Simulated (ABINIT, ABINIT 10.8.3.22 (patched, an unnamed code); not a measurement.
# How the form of the self-energy moves the gap of BaS (Fm-3m)

Wanted: the gap of BaS (Fm-3m) under several approximations, with cost.

Calculated with ABINIT 10.8.3.22 (patched build); LDA and many-body steps on it, plane waves.

### Step 1. Starting point

It takes space group Fm-3m (No. 225, cubic). Conventional cell: a = 6.388 Å, b = 6.388 Å, c = 6.388 Å, α = 90.00°, β = 90.00°, γ = 90.00°. Nearest to Ba lie 6 S at 3.19 Å. Nearest to S lie 6 Ba at 3.19 Å. Farther neighbours and most contacts between anions are not listed.

The cell and positions come from the Crystallography Open Database and are kept as given unless a step says otherwise. Spin-orbit coupling is left out unless a step names it.

### Step 2. Empty states on the mesh, 4×4×4 mesh, 123 bands

This step: ABINIT 10.8.3.22 (patched build); DFT, LDA, plane waves, norm-conserving pseudopotentials.

The sums over transitions need many empty states on a uniform mesh; this step solves for them.

Contents of run.abi:

```
acell 3*1.0 Angstrom
rprim 
  0.000000000000 3.193750000000 3.193750000000
  3.193750000000 0.000000000000 3.193750000000
  3.193750000000 3.193750000000 0.000000000000
ntypat 2
znucl 56 16
natom 2
typat 1 2
xred 
  0.000000000000 0.000000000000 0.000000000000
  0.500000000000 0.500000000000 0.500000000000
pp_dirpath "pseudos"
pseudos "Ba.upf, S.upf"
ecut 21
ngkpt 4 4 4
nshiftk 1
shiftk 0 0 0
kptopt 1
chksymbreak 0
iscf -2
irdden 1
istwfk *1
nband 123
nbdbuf 10
tolwfr 1e-09
nstep 60
prtvol 0
indata_prefix "in"
outdata_prefix "out"
tmpdata_prefix "tmp"
```

Command:

```console
$ abinit run.abi > log
```

Numbers of over 12 decimals in the logs are rounded to 6 here.

The program printed:

```text
.Version 10.8.3.22 of ABINIT. v10.8.2 released Aug 2026.

 Symmetries : space group Fm -3 m (#225); Bravais cF (face-center cubic)
[... echo of the input left out ...]
== DATASET  1 ==================================================================
-   mpi_nproc: 1, omp_nthreads: -1 (-1 if OMP is not activated)

--- !DatasetInfo
iteration_state: {dtset: 1, }
dimensions: {natom: 2, nkpt: 8, mband: 123, nsppol: 1, nspinor: 1, nspden: 1, mpw: 2085, }
cutoff_energies: {ecut:  21.0, pawecutdg:  -1.0, }
[...]
2.53171    2.53171    2.55404    2.55404    2.59223    2.59223    2.59223    2.62944
   2.71126    2.73811    2.78318    2.78318    2.83139    2.83139    2.83139    2.85553
   2.85553    2.85553    3.06004
 prteigrs : prtvol=0 or 1, do not print more k-points.

== END DATASET(S) ==============================================================
================================================================================

 -outvars: echo values of variables after computation  --------
            nband         123
             nkpt           8
          spgroup         225
 [... the other variables as echoed above ...]

 Calculation completed.
```

Wall time 42 s (1 MPI rank of Arm Neoverse V2, shared host); peak memory 0.09 GiB.

This step gave:

```
gap                                                           : 1.948 eV
k of the valence top                                          : 0, 0, 0
k of the conduction bottom                                    : 0.5, 0.5, 0
least direct gap                                              : 2.079 eV
k points computed                                             : 8
lowest point of the top converged band, above the valence top : 70.2808 eV
```

On this mesh the gap is 1.948 eV.

The density comes from a self-consistent run that is not shown.

### Step 3. Screening, 4×4×4 mesh, 51 bands, screening to 114.3 eV

The RPA dielectric matrix is built and inverted for each q.

This step: RPA screening on LDA, plane waves, norm-conserving pseudopotentials.

Changes to run.abi since step 2:

```diff
@@ -20,10 +20,11 @@
 chksymbreak 0
-iscf -2
-irdden 1
 istwfk *1
-nband 123
-nbdbuf 10
-tolwfr 1e-09
-nstep 60
-prtvol 0
+occopt 1
+irdwfk 1
+optdriver 3
+nband 51
+ecuteps 4.2
+inclvkb 2
+awtr 1
+symchi 1
 indata_prefix "in"
```

Command:

```console
$ abinit run.abi > log
```

The program printed:

```text
.Version 10.8.3.22 of ABINIT. v10.8.2 released Aug 2026.

 Symmetries : space group Fm -3 m (#225); Bravais cF (face-center cubic)
[... echo of the input left out ...]
== DATASET  1 ==================================================================
-   mpi_nproc: 1, omp_nthreads: -1 (-1 if OMP is not activated)

--- !DatasetInfo
iteration_state: {dtset: 1, }
dimensions: {natom: 2, nkpt: 8, mband: 51, nsppol: 1, nspinor: 1, nspden: 1, mpw: 2085, }
cutoff_energies: {ecut:  21.0, pawecutdg:  -1.0, }
electrons: {nelect:   1.60000000E+01, charge:   0.00000000E+00, occopt:   1.00000000E+00, tsmear:   1.00000000E-02, }

 SCREENING: Calculation of the susceptibility and dielectric matrices

 Based on a program developped by R.W. Godby, V. Olevano, G. Onida, and L. Reining.
 Incorporated in ABINIT by V. Olevano, G.-M. Rignanese, and M. Torrent.
.Using double precision arithmetic ; gwpc =  8

[... cell and pseudopotentials left out ...]
--------------------------------------------------------------------------------

 ==== K-mesh for the wavefunctions ====
 Number of points in the irreducible wedge :     8
[... list of points left out ...]
 Together with 48 symmetry operations and time-reversal symmetry
 yields    64 points in the full Brillouin Zone.

 ==== Q-mesh for the screening function ====
 Number of points in the irreducible wedge :     8
[... list of points left out ...]
 Together with 48 symmetry operations and time-reversal symmetry
 yields    64 points in the full Brillouin Zone.

 setmesh: FFT mesh size selected  =    25x   25x   25
          total number of points  =        15625

 vcoul_init : cutoff-mode = AUXILIARY_FUNCTION
 q-points for optical limit:   1
     1)      0.000010    0.000020    0.000030

- screening: taking advantage of time-reversal symmetry
- Maximum band index for partially occupied states nbvw = 8
- Remaining bands to be divided among processors   nbcw = 43
- Number of bands treated by each node ~43

 Number of electrons calculated from density =   16.0000; Expected =   16.0000
 average of density, n =  0.036391
 r_s =    1.8720
 omega_plasma =   18.4014 [eV]

 calculating chi0 at frequencies [eV] :
  1    0.000000E+00    0.000000E+00
  2    0.000000E+00    1.840140E+01

--------------------------------------------------------------------------------
  q-point number  1        q = ( 0.000000, 0.000000, 0.000000) [r.l.u.]
--------------------------------------------------------------------------------
[... chi0 elements left out ...]
 For q-point:  0.000010 0.000020 0.000030
  dielectric constant =   5.1074
  dielectric constant without local fields =   5.9993

  Average fulfillment of the sum rule on Im[epsilon] for q-point    1 :     67.69  [%]
[... wings left out ...]
  q-point number  2        q = ( 0.250000, 0.000000, 0.000000) [r.l.u.]
--------------------------------------------------------------------------------
[... chi0 elements left out ...]
  Average fulfillment of the sum rule on Im[epsilon] for q-point    2 :     86.51  [%]

 [... 6 further q-points ...]
```

Elapsed: 15 s, on 1 MPI rank; peak memory 0.18 GiB.

Numbers from this step:

```
ε∞ with local fields, on this mesh, along the program's q direction : 5.107
the same without local fields                                       : 5.999
plasma frequency                                                    : 18.40 eV
plane waves in the screening matrix                                 : 169
```

Local fields lower ε∞ by 15 %.

### Step 4. G0W0, Godby-Needs plasmon pole

The self-energy is evaluated for the states that the input lists, and the levels follow from it, in one-shot runs by the linearised quasiparticle equation.

This step: G0W0 on LDA, plane waves, norm-conserving pseudopotentials.

Changes to run.abi since step 3:

```diff
@@ -23,8 +23,17 @@
 irdwfk 1
-optdriver 3
+optdriver 4
 nband 51
+gwcalctyp 0
+ecutsigx 21
+symsigma 1
+nkptgw 2
+kptgw 
+  0.0000000000 0.0000000000 0.0000000000
+  0.5000000000 0.5000000000 0.0000000000
+bdgw 
+  6 12
+  7 10
 ecuteps 4.2
-inclvkb 2
-awtr 1
-symchi 1
+irdscr 1
+ppmodel 1
 indata_prefix "in"
```

Command:

```console
$ abinit run.abi > log
```

The program printed:

```text
.Version 10.8.3.22 of ABINIT. v10.8.2 released Aug 2026.

 Symmetries : space group Fm -3 m (#225); Bravais cF (face-center cubic)
[... echo of the input left out ...]
== DATASET  1 ==================================================================
-   mpi_nproc: 1, omp_nthreads: -1 (-1 if OMP is not activated)

--- !DatasetInfo
iteration_state: {dtset: 1, }
dimensions: {natom: 2, nkpt: 8, mband: 51, nsppol: 1, nspinor: 1, nspden: 1, mpw: 2085, }
cutoff_energies: {ecut:  21.0, pawecutdg:  -1.0, }
electrons: {nelect:   1.60000000E+01, charge:   0.00000000E+00, occopt:   1.00000000E+00, tsmear:   1.00000000E-02, }

 SIGMA: Calculation of the GW corrections

 Based on a program developped by R.W. Godby, V. Olevano, G. Onida, and L. Reining.
 Incorporated in ABINIT by V. Olevano, G.-M. Rignanese, and M. Torrent.
.Using double precision arithmetic ; gwpc =  8

[... cell and pseudopotentials left out ...]
--------------------------------------------------------------------------------

 ==== K-mesh for the wavefunctions ====
 Number of points in the irreducible wedge :     8
[... list of points left out ...]
 Together with 48 symmetry operations and time-reversal symmetry
 yields    64 points in the full Brillouin Zone.

 ==== Q-mesh for screening function ====
 Number of points in the irreducible wedge :     8
[... list of points left out ...]
 Together with 48 symmetry operations and time-reversal symmetry
 yields    64 points in the full Brillouin Zone.

 vcoul_init : cutoff-mode = AUXILIARY_FUNCTION
 q-points for optical limit:   1
     1)      0.000010    0.000020    0.000030
 setmesh: FFT mesh size selected  =    36x   36x   36
          total number of points  =        46656

 Number of electrons calculated from density =   16.0000; Expected =   16.0000
 average of density, n =  0.036391
 r_s =    1.8720
 omega_plasma =   18.4014 [eV]

 === KS Band Gaps ===
  >>>> For spin  1
   Minimum direct gap =   2.0788 [eV], located at k-point      :   0.5000  0.5000  0.0000
   Fundamental gap    =   1.9480 [eV], Top of valence bands at :   0.0000  0.0000  0.0000
                                       Bottom of conduction at :   0.5000  0.5000  0.0000
 SIGMA fundamental parameters:
 PLASMON POLE MODEL  1
 number of plane-waves for SigmaX                 2085
 number of plane-waves for SigmaC and W            169
 number of plane-waves for wavefunctions          2085
 number of bands                                    51
 number of independent spin polarizations            1
 number of spinorial components                      1
 number of k-points in IBZ                           8
 number of q-points in IBZ                           8
 number of symmetry operations                      48
 number of k-points in BZ                           64
 number of q-points in BZ                           64
 number of frequencies for dSigma/dE                 9
 frequency step for dSigma/dE [eV]                0.25
 number of omega for Sigma on real axis              0
 max omega for Sigma on real axis  [eV]           0.00
 zcut for avoiding poles [eV]                     0.10

 EPSILON^-1 parameters (SCR file):
 dimension of the eps^-1 matrix on file            169
 dimension of the eps^-1 matrix used               169
 number of plane-waves for wavefunctions          2085
 number of bands                                    51
 number of q-points in IBZ                           8
 number of frequencies                               2
 number of real frequencies                          1
 number of imag frequencies                          1

 matrix elements of self-energy operator (all in [eV])

 Perturbative Calculation

--- !SelfEnergy_ee
iteration_state: {dtset: 1, }
kpoint     : [   0.000,    0.000,    0.000, ]
spin       : 1
KS_gap     :    3.322
QP_gap     :    4.733
Delta_QP_KS:    1.410
data: !SigmaeeData |
     Band     E0 <VxcDFT>   SigX SigC(E0)      Z dSigC/dE  Sig(E)    E-E0       E
        6   3.496 -12.514 -15.654   2.307   0.770  -0.299 -13.155  -0.641   2.856
        7   3.496 -12.514 -15.654   2.307   0.770  -0.299 -13.155  -0.641   2.856
        8   3.496 -12.514 -15.654   2.307   0.770  -0.299 -13.155  -0.641   2.856
        9   6.819  -8.443  -4.101  -3.404   0.820  -0.219  -7.673   0.770   7.588
       10   7.243  -9.197  -4.489  -3.463   0.821  -0.218  -8.175   1.022   8.265
       11   7.243  -9.197  -4.489  -3.463   0.821  -0.218  -8.175   1.022   8.265
       12   7.243  -9.197  -4.489  -3.463   0.821  -0.218  -8.175   1.022   8.265

--- !SelfEnergy_ee
iteration_state: {dtset: 1, }
kpoint     : [   0.500,    0.500,    0.000, ]
spin       : 1
KS_gap     :    2.079
QP_gap     :    3.539
Delta_QP_KS:    1.460
data: !SigmaeeData |
     Band     E0 <VxcDFT>   SigX SigC(E0)      Z dSigC/dE  Sig(E)    E-E0       E
        7   3.366 -12.450 -15.646   2.346   0.771  -0.296 -13.106  -0.656   2.710
        8   3.366 -12.450 -15.646   2.346   0.771  -0.296 -13.106  -0.656   2.710
        9   5.444  -8.311  -4.177  -3.157   0.824  -0.214  -7.506   0.804   6.249
       10   9.358 -10.044  -4.958  -3.707   0.814  -0.229  -8.922   1.122  10.480

== END DATASET(S) ==============================================================
================================================================================

 -outvars: echo values of variables after computation  --------
           etotal      0.0000000000E+00
            nband          51
             nkpt           8
          spgroup         225
 [... the other variables as echoed above ...]

 Calculation completed.
```

Elapsed: 8.3 s, on 1 MPI rank; peak memory 0.19 GiB.

This step gave:

* G0W0 gap on the points computed: 3.393 eV
* starting gap on the mesh: 1.948 eV
* k of the valence top: 0, 0, 0
* k of the conduction bottom: 0.5, 0.5, 0
* Z at the valence top: 0.77
* Z at the conduction bottom: 0.824
* least direct G0W0 gap on the computed points: 3.539 eV

The gap on the mesh goes from 1.95 eV to 3.39 eV, a correction of +1.44 eV.

### Step 5. G0W0, Engel-Farid plasmon pole

Changes to run.abi since step 4:

```diff
@@ -37,3 +37,3 @@
 irdscr 1
-ppmodel 1
+ppmodel 4
 indata_prefix "in"
```

Command:

```console
$ abinit run.abi > log
```

The program printed:

```text
.Version 10.8.3.22 of ABINIT. v10.8.2 released Aug 2026.

 Symmetries : space group Fm -3 m (#225); Bravais cF (face-center cubic)
[... echo of the input left out ...]
== DATASET  1 ==================================================================
-   mpi_nproc: 1, omp_nthreads: -1 (-1 if OMP is not activated)

--- !DatasetInfo
iteration_state: {dtset: 1, }
dimensions: {natom: 2, nkpt: 8, mband: 51, nsppol: 1, nspinor: 1, nspden: 1, mpw: 2085, }
cutoff_energies: {ecut:  21.0, pawecutdg:  -1.0, }
electrons: {nelect:   1.60000000E+01, charge:   0.00000000E+00, occopt:   1.00000000E+00, tsmear:   1.00000000E-02, }

 SIGMA: Calculation of the GW corrections

 Based on a program developped by R.W. Godby, V. Olevano, G. Onida, and L. Reining.
 Incorporated in ABINIT by V. Olevano, G.-M. Rignanese, and M. Torrent.
.Using double precision arithmetic ; gwpc =  8

[... cell and pseudopotentials left out ...]
--------------------------------------------------------------------------------

 ==== K-mesh for the wavefunctions ====
 Number of points in the irreducible wedge :     8
[... list of points left out ...]
 Together with 48 symmetry operations and time-reversal symmetry
 yields    64 points in the full Brillouin Zone.

 ==== Q-mesh for screening function ====
 Number of points in the irreducible wedge :     8
[... list of points left out ...]
 Together with 48 symmetry operations and time-reversal symmetry
 yields    64 points in the full Brillouin Zone.

 vcoul_init : cutoff-mode = AUXILIARY_FUNCTION
 q-points for optical limit:   1
     1)      0.000010    0.000020    0.000030
 setmesh: FFT mesh size selected  =    36x   36x   36
          total number of points  =        46656

 Number of electrons calculated from density =   16.0000; Expected =   16.0000
[...]
number of omega for Sigma on real axis              0
 max omega for Sigma on real axis  [eV]           0.00
 zcut for avoiding poles [eV]                     0.10

 EPSILON^-1 parameters (SCR file):
 dimension of the eps^-1 matrix on file            169
 dimension of the eps^-1 matrix used               169
 number of plane-waves for wavefunctions          2085
 number of bands                                    51
 number of q-points in IBZ                           8
 number of frequencies                               2
 number of real frequencies                          1
 number of imag frequencies                          1

 matrix elements of self-energy operator (all in [eV])

 Perturbative Calculation

--- !SelfEnergy_ee
iteration_state: {dtset: 1, }
kpoint     : [   0.000,    0.000,    0.000, ]
spin       : 1
KS_gap     :    3.322
QP_gap     :    4.745
Delta_QP_KS:    1.423
data: !SigmaeeData |
     Band     E0 <VxcDFT>   SigX SigC(E0)      Z dSigC/dE  Sig(E)    E-E0       E
        6   3.496 -12.514 -15.654   2.193   0.787  -0.271 -13.259  -0.744   2.752
        7   3.496 -12.514 -15.654   2.193   0.787  -0.271 -13.259  -0.744   2.752
        8   3.496 -12.514 -15.654   2.193   0.787  -0.271 -13.259  -0.744   2.752
[...]
--- !SelfEnergy_ee
iteration_state: {dtset: 1, }
kpoint     : [   0.500,    0.500,    0.000, ]
spin       : 1
KS_gap     :    2.079
QP_gap     :    3.572
Delta_QP_KS:    1.493
data: !SigmaeeData |
     Band     E0 <VxcDFT>   SigX SigC(E0)      Z dSigC/dE  Sig(E)    E-E0       E
[...]
9   5.444  -8.311  -4.177  -3.259   0.833  -0.200  -7.582   0.729   6.173
       10   9.358 -10.044  -4.958  -3.782   0.824  -0.214  -8.970   1.075  10.432

== END DATASET(S) ==============================================================
================================================================================

 -outvars: echo values of variables after computation  --------
           etotal      0.0000000000E+00
            nband          51
             nkpt           8
          spgroup         225
 [... the other variables as echoed above ...]

 Calculation completed.
```

Run time: 4.2 s. Hardware: 1 MPI rank; peak memory 0.19 GiB.

Numbers from this step:

```yaml
g0w0_gap_on_the_points_computed: 3.421 eV
starting_gap_on_the_mesh: 1.948 eV
k_of_the_valence_top: 0, 0, 0
k_of_the_conduction_bottom: 0.5, 0.5, 0
z_at_the_valence_top: 0.787
z_at_the_conduction_bottom: 0.833
least_direct_g0w0_gap_on_the_computed_points: 3.571 eV
```

Against G0W0 in ABINIT (4×4×4 mesh, 51 bands, screening to 114.3 eV, Godby-Needs plasmon pole), the gap moves by +0.028 eV.

### Step 6. G0W0, Hybertsen-Louie plasmon pole

Changes to run.abi since step 5:

```diff
@@ -37,3 +37,3 @@
 irdscr 1
-ppmodel 4
+ppmodel 2
 indata_prefix "in"
```

Command:

```console
$ abinit run.abi > log
```

The program printed:

```text
.Version 10.8.3.22 of ABINIT. v10.8.2 released Aug 2026.

 Symmetries : space group Fm -3 m (#225); Bravais cF (face-center cubic)
[... echo of the input left out ...]
== DATASET  1 ==================================================================
-   mpi_nproc: 1, omp_nthreads: -1 (-1 if OMP is not activated)

--- !DatasetInfo
iteration_state: {dtset: 1, }
dimensions: {natom: 2, nkpt: 8, mband: 51, nsppol: 1, nspinor: 1, nspden: 1, mpw: 2085, }
cutoff_energies: {ecut:  21.0, pawecutdg:  -1.0, }
[...]
Band     E0 <VxcDFT>   SigX SigC(E0)      Z dSigC/dE  Sig(E)    E-E0       E
[...]
9   5.444  -8.311  -4.177  -3.376   0.848  -0.179  -7.668   0.643   6.088
       10   9.358 -10.044  -4.958  -3.836   0.841  -0.189  -8.992   1.052  10.410

== END DATASET(S) ==============================================================
================================================================================

 -outvars: echo values of variables after computation  --------
           etotal      0.0000000000E+00
            nband          51
             nkpt           8
          spgroup         225
 [... the other variables as echoed above ...]

 Calculation completed.
```

Wall time 8.1 s (1 MPI rank); peak memory 0.19 GiB.

This step gave:

| Quantity | Value |
| --- | --- |
| G0W0 gap on the points computed | 3.399 eV |
| starting gap on the mesh | 1.948 eV |
| k of the valence top | 0, 0, 0 |
| k of the conduction bottom | 0.5, 0.5, 0 |
| least direct G0W0 gap on the computed points | 3.541 eV |

Against G0W0 in ABINIT (4×4×4 mesh, 51 bands, screening to 114.3 eV, Godby-Needs plasmon pole), the gap moves by +0.006 eV.

(Part 1 of 2 ends here.)

[Paths, hosts, dates, memory and timing lines, banners, echoed tables and standing remarks are left out of the program output.]

[Logs are printed without paths, hosts, clocks, repeated set-up lines and the standing remarks that a program may print on its own settings, such as how far it seeks lower states.]

[Runs of the session that timed out or met a known fault of the program may be left out.]

[Hosts, paths, dates, database ids (printed as entryN), source tags and the programs' standing remarks are cut or masked in the printed files.]

[G0W0 gaps are taken among the corrected bands and points alone; a level outside them can change the order at an edge.]

[Where the unnamed code stands beside ABINIT at settings called matched, ABINIT's density can come from a denser mesh and the files from another edition; pairs whose starting gaps differed by over 0.03 eV were left out, so agreement reads better than it is.]
